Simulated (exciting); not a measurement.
Two BSE runs for the F K edge of BaF2, space group P6_3/mmc. Run A: exciting, all-electron LAPW+lo, LDA, exchange and screened direct term (singlet BSE), 3×3×2 shifted k points, 61 conduction bands, |G+q| up to 3 bohr⁻¹, full RPA screening with nempty = 92, Lorentzian half width 0.45 eV. Run B has a fault in its input.

Energy from the Kohn–Sham onset, core level to the lowest empty state found on the meshes used; one zero for both, scaled to A's maximum:

| E (eV) | A | B |
| --- | --- | --- |
| -7.0 | 0.01 | 0.00 |
| -6.5 | 0.02 | 0.00 |
| -6.0 | 0.02 | 0.00 |
| -5.5 | 0.02 | 0.00 |
| -5.0 | 0.03 | 0.00 |
| -4.5 | 0.04 | 0.00 |
| -4.0 | 0.05 | 0.01 |
| -3.5 | 0.06 | 0.01 |
| -3.0 | 0.10 | 0.01 |
| -2.5 | 0.16 | 0.02 |
| -2.0 | 0.36 | 0.03 |
| -1.5 | 0.90 | 0.06 |
| -1.0 | 0.75 | 0.16 |
| -0.5 | 0.65 | 0.27 |
| 0.0 | 0.77 | 0.13 |
| 0.5 | 0.83 | 0.08 |
| 1.0 | 0.79 | 0.04 |
| 1.5 | 0.68 | 0.02 |
| 2.0 | 0.50 | 0.01 |
| 2.5 | 0.43 | 0.01 |
| 3.0 | 0.41 | 0.01 |
| 3.5 | 0.38 | 0.00 |
| 4.0 | 0.36 | 0.00 |
| 4.5 | 0.30 | 0.00 |
| 5.0 | 0.22 | 0.00 |
| 5.5 | 0.21 | 0.00 |
| 6.0 | 0.21 | 0.00 |
| 6.5 | 0.23 | 0.00 |
| 7.0 | 0.21 | 0.00 |
| 7.5 | 0.19 | 0.00 |
| 8.0 | 0.21 | 0.00 |
| 8.5 | 0.28 | 0.00 |
| 9.0 | 0.30 | 0.00 |
| 9.5 | 0.27 | 0.00 |
| 10.0 | 0.30 | 0.00 |
| 10.5 | 0.33 | 0.00 |
| 11.0 | 0.26 | 0.00 |
| 11.5 | 0.22 | 0.00 |
| 12.0 | 0.23 | 0.00 |
| 12.5 | 0.19 | 0.00 |
| 13.0 | 0.18 | 0.00 |
| 13.5 | 0.15 | 0.00 |
| 14.0 | 0.12 | 0.00 |
| 14.5 | 0.10 | 0.00 |
| 15.0 | 0.12 | 0.00 |
| 15.5 | 0.12 | 0.00 |
| 16.0 | 0.12 | 0.00 |
| 16.5 | 0.15 | 0.00 |
| 17.0 | 0.20 | 0.00 |
| 17.5 | 0.20 | 0.00 |
| 18.0 | 0.18 | 0.00 |
| 18.5 | 0.18 | 0.00 |
| 19.0 | 0.21 | 0.00 |
| 19.5 | 0.24 | 0.00 |
| 20.0 | 0.21 | 0.00 |
| 20.5 | 0.20 | 0.00 |
| 21.0 | 0.22 | 0.00 |
| 21.5 | 0.25 | 0.00 |
| 22.0 | 0.25 | 0.00 |
| 22.5 | 0.24 | 0.00 |
| 23.0 | 0.20 | 0.00 |

What most likely went wrong in run B?

Far too few conduction bands in the BSE (conduction bands from 61 to 2). Against run A the r.m.s. difference is 92 %. The highest maximum lies at -0.6 eV (0.28), against -1.4 eV (1.00). The first bright state moves from -1.36 to -0.68 eV. Transitions to the missing bands are absent and can't mix into the lines that are left. Other settings could leave a like mark; this is the change that was made.

Measured cost of the runs behind these results (exciting, LDA, LAPW, BaF2, 6 atoms), all on 4 MPI ranks of Intel Xeon at 2.70GHz, shared host:

| run | k-mesh | empty bands | wall time |
| --- | --- | --- | --- |
| SCF | 4×4×2 | – | 92 s |
| core-level BSE, from stored matrix elements | 3×3×2 | 61 | 12 min |
| core-level BSE, from stored matrix elements (altered settings) | 3×3×2 | 2 | 82 s |

Each time is that of one step. Some steps read the files of earlier runs, which need not all be listed here.

[Hosts, paths, dates, database ids (printed as entryN), source tags and the programs' standing remarks are cut or masked in the printed files.]
